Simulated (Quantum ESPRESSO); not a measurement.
# CdS (Greenockite): functionals and potentials for phonons, part 3 of 4

How much do the vibrations of CdS (Greenockite) move from one level of theory to another?

Quantum ESPRESSO 7.5; DFT LDA, scalar-relativistic, plane waves, GBRV ultrasoft pseudopotentials.

So far, highest mode moved by the LO-TO term (cm⁻¹): step 8 (the LO-TO splitting (1 0 0)) 293; step 9 (q direction 0×0×1) 292.

The database entry behind the starting cell differs from later determinations by our own check (about 0.35 % long), so it need not match the best structure at ambient conditions.

## 10. Modes along a direction of q (1 1 1)

File dynmat.in:

```
&input
   fildyn = 'g.dyn'
   asr = 'crystal'
   fileig = 'dynmat.eig'
   q(1) = 1.0
   q(2) = 1.0
   q(3) = 1.0
/
```

The run is started by

```sh
dynmat.x -in dynmat.in > dynmat.out
```

Log:

```text
[banners, grids, parts of the stress and lines that vanish by symmetry left out]
[banner, memory and clock lines left out]
Program DYNMAT v.7.5

     Reading Dynamical Matrix from file g.dyn
     ...Force constants read
     ...epsilon and Z* read
     Acoustic Sum Rule: || Z*(ASR) - Z*(orig)|| =    9.447867E-02
     Acoustic Sum Rule: ||dyn(ASR) - dyn(orig)||=    7.403605E-04

     Polarizability (A^3 units)
     multiply by 0.302877 for Clausius-Mossotti correction
        53.297880   -0.000000    0.000000
         0.000000   53.297880    0.000000
         0.000000    0.000000   51.119933

     IR activities are in (D/A)^2/amu units

# mode   [cm-1]    [THz]      IR
    1      0.00    0.0000    0.0000
    2      0.00    0.0000    0.0000
[...]
11    292.72    8.7755    8.7920
   12    308.33    9.2434    0.0000

[end of the log left out, with the tail of the file of modes that dynmat.x writes under the same name]
```

Wall time 0.47 s (1 thread of Arm Neoverse V1, shared host).

Numbers from this step:

```
highest mode moved by the LO-TO term : 292.7 cm⁻¹
```

Zone-centre frequencies as printed; negative means imaginary. Modes:

```tsv
mode	frequency (cm⁻¹)
1	0
2	0
3	0
4	40.42
5	40.42
6	136.9
7	244.1
8	248.8
9	262.2
10	262.2
11	292.7
12	308.3
```

The field moves 2 modes; the highest of them now lies at 293 cm⁻¹, where the highest that moved away lay at 249.

## 11. Relaxing the cell and atoms, PBE, GBRV ultrasoft

The potential files change with the level, under the same file names as before.

This step: DFT PBE, scalar-relativistic, plane waves, GBRV ultrasoft pseudopotentials (Quantum ESPRESSO 7.5).

File relax.in:

```
&control
   calculation = 'vc-relax'
   prefix = 'x'
   outdir = './tmp'
   pseudo_dir = './pseudo'
   tprnfor = .true.
   tstress = .true.
   forc_conv_thr = 2.0d-05
   etot_conv_thr = 1.0d-07
   nstep = 40
/
&system
   ibrav = 4
   celldm(1) = 7.70625645
   celldm(3) = 1.62905407
   nat = 4
   ntyp = 2
   ecutwfc = 48
   ecutrho = 288.0
   occupations = 'fixed'
   nbnd = 20
/
&electrons
   conv_thr = 1.0d-11
   mixing_beta = 0.7
   electron_maxstep = 100
/
&ions
/
&cell
   press_conv_thr = 0.2
/
ATOMIC_SPECIES
 Cd    112.4140  Cd.upf
 S      32.0600  S.upf
ATOMIC_POSITIONS crystal
 Cd     0.333333333   0.666666667  -0.000554569
 Cd     0.666666667   0.333333333   0.499445431
 S      0.333333333   0.666666667   0.375554569
 S      0.666666667   0.333333333   0.875554569
K_POINTS automatic
 6 6 4 0 0 0
```

The run is started by

```sh
OMP_NUM_THREADS=1 mpirun -n 4 pw.x -nk 4 -in relax.in > relax.out
```

Log:

```text
[banners, grids, parts of the stress and lines that vanish by symmetry left out]
[banner, memory and clock lines left out]
Program PWSCF v.7.5

[...]
kinetic-energy cutoff     =      48.0000  Ry
     charge density cutoff     =     288.0000  Ry
     scf convergence threshold =      1.0E-11
[...]
energy convergence thresh.=      1.0E-07
     force convergence thresh. =      2.0E-05
     press convergence thresh. =      2.0E-01
     Exchange-correlation=  SLA  PW   PBX  PBC
                           (   1   4   3   4   0   0   0)
[...]
12 Sym. Ops. (no inversion) found ( 6 have fractional translation)
[...]
number of k points=    21
[...]
End of self-consistent calculation
[...]
highest occupied, lowest unoccupied level (ev):     6.1116    7.3828
!    total energy              =    -277.82341019 Ry
[...]
press convergence thresh. =      2.0E-01
     Exchange-correlation=  SLA  PW   PBX  PBC
                           (   1   4   3   4   0   0   0)
[...]
12 Sym. Ops. (no inversion) found ( 6 have fractional translation)
[...]
number of k points=    21
[...]
End of self-consistent calculation
[...]
highest occupied, lowest unoccupied level (ev):     4.9718    6.0446
!    total energy              =    -277.83458125 Ry
[...]
convergence has been achieved in  20 iterations
[...]
atom    1 type  1   force =    -0.00000000   -0.00000000    0.00000967
     atom    2 type  1   force =    -0.00000000    0.00000000    0.00000967
     atom    3 type  2   force =     0.00000000    0.00000000   -0.00000967
     atom    4 type  2   force =     0.00000000    0.00000000   -0.00000967
     Total force =     0.000019     Total SCF correction =     0.000000
[...]
total   stress  (Ry/bohr**3)                   (kbar)     P=       -1.75
[...]
XML data file, charge density, pseudopotentials, collected wavefunctions
```

Wall time 2.8 min (4 MPI ranks); 11 min of CPU time.

Relaxation path:

```tsv
step	energy less that of the first step (eV)	largest force (eV/Å)	pressure (GPa)	volume (Å³)
1	0.0000	0.0014	5.64	95.68
2	-0.0797	0.0018	3.60	98.45
3	-0.1301	0.0039	1.63	101.57
4	-0.1450	0.0046	0.14	104.31
5	-0.1451	0.0041	0.01	104.59
6	-0.1451	0.0036	0.00	104.60
7	-0.1451	0.0027	-0.01	104.62
8	-0.1451	0.0013	-0.01	104.62
9	-0.1451	0.0001	-0.01	104.62
10	-0.1451	0.0013	-0.01	104.61
11	-0.1451	0.0012	0.00	104.61
12	-0.1451	0.0006	0.00	104.60
13	-0.1451	0.0005	0.00	104.60
14	-0.1520	0.0002	-0.17	104.60
```

```tsv
conventional cell, symmetrised	before	after	change
a (Å)	4.078	4.203	+3.1 %
b (Å)	4.078	4.203	+3.1 %
c (Å)	6.643	6.838	+2.9 %
volume (Å³/atom)	23.92	26.15	+9.3 %
```

The relaxed structure:

```cif
data_structure
_symmetry_space_group_name_H-M 'P 1'
_symmetry_Int_Tables_number 1
_cell_length_a 4.2029
_cell_length_b 4.2029
_cell_length_c 6.8376
_cell_angle_alpha 90.000
_cell_angle_beta 90.000
_cell_angle_gamma 120.000
_cell_volume 104.60
loop_
_atom_site_label
_atom_site_type_symbol
_atom_site_fract_x
_atom_site_fract_y
_atom_site_fract_z
_atom_site_occupancy
Cd1 Cd 0.33333 0.66667 0.99919 1
Cd2 Cd 0.66667 0.33333 0.49919 1
S3 S 0.33333 0.66667 0.37581 1
S4 S 0.66667 0.33333 0.87581 1
```

This step gave:

```yaml
volume_per_atom: 26.15 Å³
pressure: -0.1747 GPa
gap_on_the_k_mesh: 1.073 eV
```

The volume changes by +9.3 % from the cell with which this run began.

## 12. Relaxation, PBE, GBRV ultrasoft

Edit relax.in of step 11 so:

```diff
@@ -13,4 +13,4 @@
    ibrav = 4
-   celldm(1) = 7.70625645
-   celldm(3) = 1.62905407
+   celldm(1) = 7.94232248
+   celldm(3) = 1.62687725
    nat = 4
@@ -36,6 +36,6 @@
 ATOMIC_POSITIONS crystal
- Cd     0.333333333   0.666666667  -0.000554569
- Cd     0.666666667   0.333333333   0.499445431
- S      0.333333333   0.666666667   0.375554569
- S      0.666666667   0.333333333   0.875554569
+ Cd     0.333333333   0.666666667  -0.000809940
+ Cd     0.666666667   0.333333333   0.499190060
+ S      0.333333333   0.666666667   0.375809940
+ S      0.666666667   0.333333333   0.875809940
 K_POINTS automatic
```

Log:

```text
[banners, grids, parts of the stress and lines that vanish by symmetry left out]
[banner, memory and clock lines left out]
Program PWSCF v.7.5

[...]
kinetic-energy cutoff     =      48.0000  Ry
     charge density cutoff     =     288.0000  Ry
     scf convergence threshold =      1.0E-11
[...]
energy convergence thresh.=      1.0E-07
     force convergence thresh. =      2.0E-05
     press convergence thresh. =      2.0E-01
     Exchange-correlation=  SLA  PW   PBX  PBC
                           (   1   4   3   4   0   0   0)
[...]
12 Sym. Ops. (no inversion) found ( 6 have fractional translation)
[...]
number of k points=    21
[...]
End of self-consistent calculation
[...]
highest occupied, lowest unoccupied level (ev):     4.9718    6.0446
!    total energy              =    -277.83458125 Ry
[...]
press convergence thresh. =      2.0E-01
     Exchange-correlation=  SLA  PW   PBX  PBC
                           (   1   4   3   4   0   0   0)
[...]
12 Sym. Ops. (no inversion) found ( 6 have fractional translation)
[...]
number of k points=    21
[...]
End of self-consistent calculation
[...]
highest occupied, lowest unoccupied level (ev):     5.0132    6.0939
!    total energy              =    -277.83455860 Ry
[...]
convergence has been achieved in  20 iterations
[...]
atom    1 type  1   force =     0.00000000    0.00000000    0.00000489
     atom    2 type  1   force =     0.00000000    0.00000000    0.00000489
     atom    3 type  2   force =    -0.00000000   -0.00000000   -0.00000489
     atom    4 type  2   force =     0.00000000    0.00000000   -0.00000489
     Total force =     0.000010     Total SCF correction =     0.000001
[...]
total   stress  (Ry/bohr**3)                   (kbar)     P=        0.10
[...]
XML data file, charge density, pseudopotentials, collected wavefunctions
```

Run time: 83 s. Hardware: 4 MPI ranks; 5.5 min of CPU time.

The steps of the relaxation:

```tsv
step	energy less that of the first step (eV)	largest force (eV/Å)	pressure (GPa)	volume (Å³)
1	0.0000	0.0002	-0.17	104.60
2	-0.0001	0.0002	-0.13	104.51
3	-0.0002	0.0002	-0.06	104.37
4	-0.0002	0.0001	0.00	104.24
5	-0.0002	0.0001	0.00	104.24
6	0.0003	0.0001	0.01	104.24
```

```tsv
conventional cell, symmetrised	before	after	change
a (Å)	4.203	4.198	-0.1 %
b (Å)	4.203	4.198	-0.1 %
c (Å)	6.838	6.830	-0.1 %
volume (Å³/atom)	26.15	26.06	-0.3 %
```

The relaxed structure:

```
CELL_PARAMETERS angstrom
4.19812 0.00000 0.00000
-2.09906 3.63568 0.00000
0.00000 0.00000 6.82972
ATOMIC_POSITIONS crystal
Cd 0.33333 0.66667 0.99919
Cd 0.66667 0.33333 0.49919
S 0.33333 0.66667 0.37581
S 0.66667 0.33333 0.87581
```

This step gave:

```
volume per atom   : 26.06 Å³
pressure          : 0.01 GPa
gap on the k-mesh : 1.081 eV
```

The volume changes by -0.3 % from the cell with which this run began.

## 13. Ground state, PBE, GBRV ultrasoft

File scf.in:

```
&control
   calculation = 'scf'
   prefix = 'x'
   outdir = './tmp'
   pseudo_dir = './pseudo'
   tprnfor = .true.
   tstress = .true.
/
&system
   ibrav = 4
   celldm(1) = 7.93330331
   celldm(3) = 1.62685052
   nat = 4
   ntyp = 2
   ecutwfc = 40.0
   ecutrho = 240.0
   occupations = 'fixed'
   nbnd = 20
/
&electrons
   conv_thr = 1.0d-12
   mixing_beta = 0.7
   electron_maxstep = 100
/
ATOMIC_SPECIES
 Cd    112.4140  Cd.upf
 S      32.0600  S.upf
ATOMIC_POSITIONS crystal
 Cd     0.333333333   0.666666667  -0.000805746
 Cd     0.666666667   0.333333333   0.499194254
 S      0.333333333   0.666666667   0.375805746
 S      0.666666667   0.333333333   0.875805746
K_POINTS automatic
 6 6 4 0 0 0
```

The run is started by

```sh
OMP_NUM_THREADS=1 mpirun -n 4 pw.x -nk 4 -in scf.in > scf.out
```

Log:

```text
[banners, grids, parts of the stress and lines that vanish by symmetry left out]
[banner, memory and clock lines left out]
Program PWSCF v.7.5

[...]
kinetic-energy cutoff     =      40.0000  Ry
     charge density cutoff     =     240.0000  Ry
     scf convergence threshold =      1.0E-12
[...]
Exchange-correlation=  SLA  PW   PBX  PBC
                           (   1   4   3   4   0   0   0)
[...]
12 Sym. Ops. (no inversion) found ( 6 have fractional translation)
[...]
number of k points=    21
[...]
End of self-consistent calculation
[...]
highest occupied, lowest unoccupied level (ev):     5.0132    6.0938
!    total energy              =    -277.83357665 Ry
[...]
convergence has been achieved in  13 iterations
[...]
atom    1 type  1   force =     0.00000000    0.00000000    0.00003455
     atom    2 type  1   force =     0.00000000    0.00000000    0.00003455
     atom    3 type  2   force =     0.00000000    0.00000000   -0.00003455
     atom    4 type  2   force =    -0.00000000   -0.00000000   -0.00003455
     Total force =     0.000069     Total SCF correction =     0.000001
[...]
total   stress  (Ry/bohr**3)                   (kbar)     P=        0.33
[...]
XML data file, charge density, pseudopotentials, collected wavefunctions
```

Run time: 13 s. Hardware: 4 MPI ranks.

Read from the output:

```
pressure : 0.03233 GPa
```

## 14. Linear response at Γ, PBE, GBRV ultrasoft

It starts from a fresh copy of the ground state of step 13.

File ph.in:

```
phonons
&inputph
   prefix = 'x'
   outdir = './tmp'
   fildyn = 'g.dyn'
   tr2_ph = 1.0d-18
   epsil = .true.
/
0.000000000000 0.000000000000 0.000000000000
```

The run is started by

```sh
OMP_NUM_THREADS=1 mpirun -n 4 ph.x -nk 4 -in ph.in > ph.out
```

Log:

```text
[banners, grids, parts of the stress and lines that vanish by symmetry left out]
[banner, memory and clock lines left out]
Program PHONON v.7.5

[...]
Exchange-correlation= PBE
                           (   1   4   3   4   0   0   0)
[...]
kinetic-energy cut-off    =      40.0000  Ry
     charge density cut-off    =     240.0000  Ry
     convergence threshold     =      1.0E-18
[...]
Exchange-correlation= PBE
                           (   1   4   3   4   0   0   0)
[...]
q = (   0.0000000   0.0000000   0.0000000 )
     13 Sym.Ops. (with q -> -q+G )
     G cutoff =  382.6129  (  44217 G-vectors)     FFT grid: ( 40, 40, 64)
     G cutoff =  255.0753  (  24003 G-vectors)  smooth grid: ( 32, 32, 54)
     number of k points=    21
[...]
Mode symmetry, C_6v (6mm)  point group:
[...]
Dielectric constant
[...]
End of electric fields calculation
          Dielectric constant in cartesian axis
[...]
freq (    2) =      -0.140865 [THz] =      -4.698743 [cm-1]
     freq (    3) =       0.351033 [THz] =      11.709208 [cm-1]
     freq (    4) =       1.278612 [THz] =      42.649919 [cm-1]
     freq (    5) =       1.278612 [THz] =      42.649919 [cm-1]
     freq (    6) =       3.869969 [THz] =     129.088273 [cm-1]
     freq (    7) =       6.447316 [THz] =     215.059327 [cm-1]
     freq (    8) =       6.623239 [THz] =     220.927458 [cm-1]
     freq (    9) =       6.623239 [THz] =     220.927458 [cm-1]
     freq (   10) =       6.997667 [THz] =     233.417042 [cm-1]
     freq (   11) =       6.997667 [THz] =     233.417042 [cm-1]
     freq (   12) =       8.494696 [THz] =     283.352548 [cm-1]
[...]
Mode symmetry, C_6v (6mm)  point group:
     freq (   1-   2) =         -4.7  [cm-1]   --> E_1             I+R
     freq (   3-   3) =         11.7  [cm-1]   --> A_1             I+R
     freq (   4-   5) =         42.6  [cm-1]   --> E_2             R
     freq (   6-   6) =        129.1  [cm-1]   --> B_1
     freq (   7-   7) =        215.1  [cm-1]   --> A_1             I+R
     freq (   8-   9) =        220.9  [cm-1]   --> E_1             I+R
     freq (  10-  11) =        233.4  [cm-1]   --> E_2             R
     freq (  12-  12) =        283.4  [cm-1]   --> B_1
```

Elapsed: 7.1 min, on 4 MPI ranks; 28 min of CPU time.

This step gave:

```
miss of the charge sum rule                                       : 0.08930 e
largest acoustic frequency at the zone centre before the sum rule : 11.71 cm⁻¹
highest optical zone-centre mode (no LO-TO term)                  : 283.4 cm⁻¹
lowest optical zone-centre mode                                   : 42.65 cm⁻¹
mean high-frequency dielectric constant                           : 7.041
largest Born charge in size (third of the trace)                  : 2.284 e
```

Born charge (rows field, columns displacement), before the sum rule (e), principal values of the symmetric part by kind of site:

```tsv
atom	atoms with these values	low	middle	high	mean
Cd1	2	2.22	2.22	2.30	2.25
S3	2	-2.32	-2.27	-2.27	-2.28
```

In full for Cd1:

```
2.22 0.00 0.00
0.00 2.22 0.00
0.00 0.00 2.30
```

The acoustic modes at Γ come out as far as 11.7 cm⁻¹ from zero, where they should vanish, a sizeable error of basis and grid; the Born charges miss their sum rule by 0.089 e, too much: mesh or cutoff is short for the field response.

## 15. Zone-centre analysis, PBE, GBRV ultrasoft

File dynmat.in:

```
&input
   fildyn = 'g.dyn'
   asr = 'crystal'
   fileig = 'dynmat.eig'
   lperm = .true.
/
```

The run is started by

```sh
dynmat.x -in dynmat.in > dynmat.out
```

Log:

```text
[banners, grids, parts of the stress and lines that vanish by symmetry left out]
[banner, memory and clock lines left out]
Program DYNMAT v.7.5

     Reading Dynamical Matrix from file g.dyn
     ...Force constants read
     ...epsilon and Z* read
     Acoustic Sum Rule: || Z*(ASR) - Z*(orig)|| =    6.446048E-02
     Acoustic Sum Rule: ||dyn(ASR) - dyn(orig)||=    1.867784E-03
     A direction for q was not specified:TO-LO splitting will be absent

     Polarizability (A^3 units)
     multiply by 0.331811 for Clausius-Mossotti correction
        50.452418   -0.000000    0.000000
        -0.000000   50.452418   -0.000000
[...]
IR activities are in (D/A)^2/amu units

# mode   [cm-1]    [THz]      IR
    1     -0.00   -0.0000    0.0000
    2      0.00    0.0000    0.0000
[...]
11    233.42    6.9977    0.0000
   12    283.35    8.4947    0.0000

Electronic dielectric permittivity tensor (relative, adimensional)
[...]
... with zone-center polar mode contributions
[...]
0.000000   10.985343    0.000000
         0.000000    0.000000   11.365899

[end of the log left out, with the tail of the file of modes that dynmat.x writes under the same name]
```

Run time: 0.47 s. Hardware: 1 thread.

This step gave:

| Quantity | Value |
| --- | --- |
| mean static dielectric constant | 11.11 |

Unit eigenvectors of the mass-weighted matrix after the sum rule; no LO-TO term. The modes at Γ (shares of kinetic energy by element, %):

```tsv
mode	frequency (cm⁻¹)	symmetry	Cd %	S %
1	0.0	acoustic	78	22
2	0.0	acoustic	78	22
3	0.0	acoustic	78	22
4	42.6	E2	84	16
5	42.6	E2	84	16
6	129.1	B1	98	2
7	214.1	A1	22	78
8	221.0	E1	22	78
9	221.0	E1	22	78
10	233.4	E2	16	84
11	233.4	E2	16	84
12	283.4	B1	2	98
```

Displacements in mode 5 (42.6 cm⁻¹), the largest set to 1:
```
Cd1  0.95  1.00  0.00
Cd2 -0.95 -1.00  0.00
S3  -0.78 -0.82  0.00
S4   0.78  0.82  0.00
```

Displacements in mode 8 (221.0 cm⁻¹), the largest set to 1:
```
Cd1 -0.09 -0.29  0.00
Cd2 -0.09 -0.29  0.00
S3   0.32  1.00  0.00
S4   0.32  1.00  0.00
```

With PBE and GBRV ultrasoft the highest optical mode lies at 283 cm⁻¹, -8.1 % from the first level, in a cell 9.0 % larger.

(Continued in part 4 of 4.)

[Host names and launcher messages were left out of these logs when they were recorded.]

[Logs are printed without paths, hosts, clocks, repeated set-up lines and the standing remarks that a program may print on its own settings, such as how far it seeks lower states.]

[Hosts, paths, dates, database ids (printed as entryN), source tags and the programs' standing remarks are cut or masked in the printed files.]
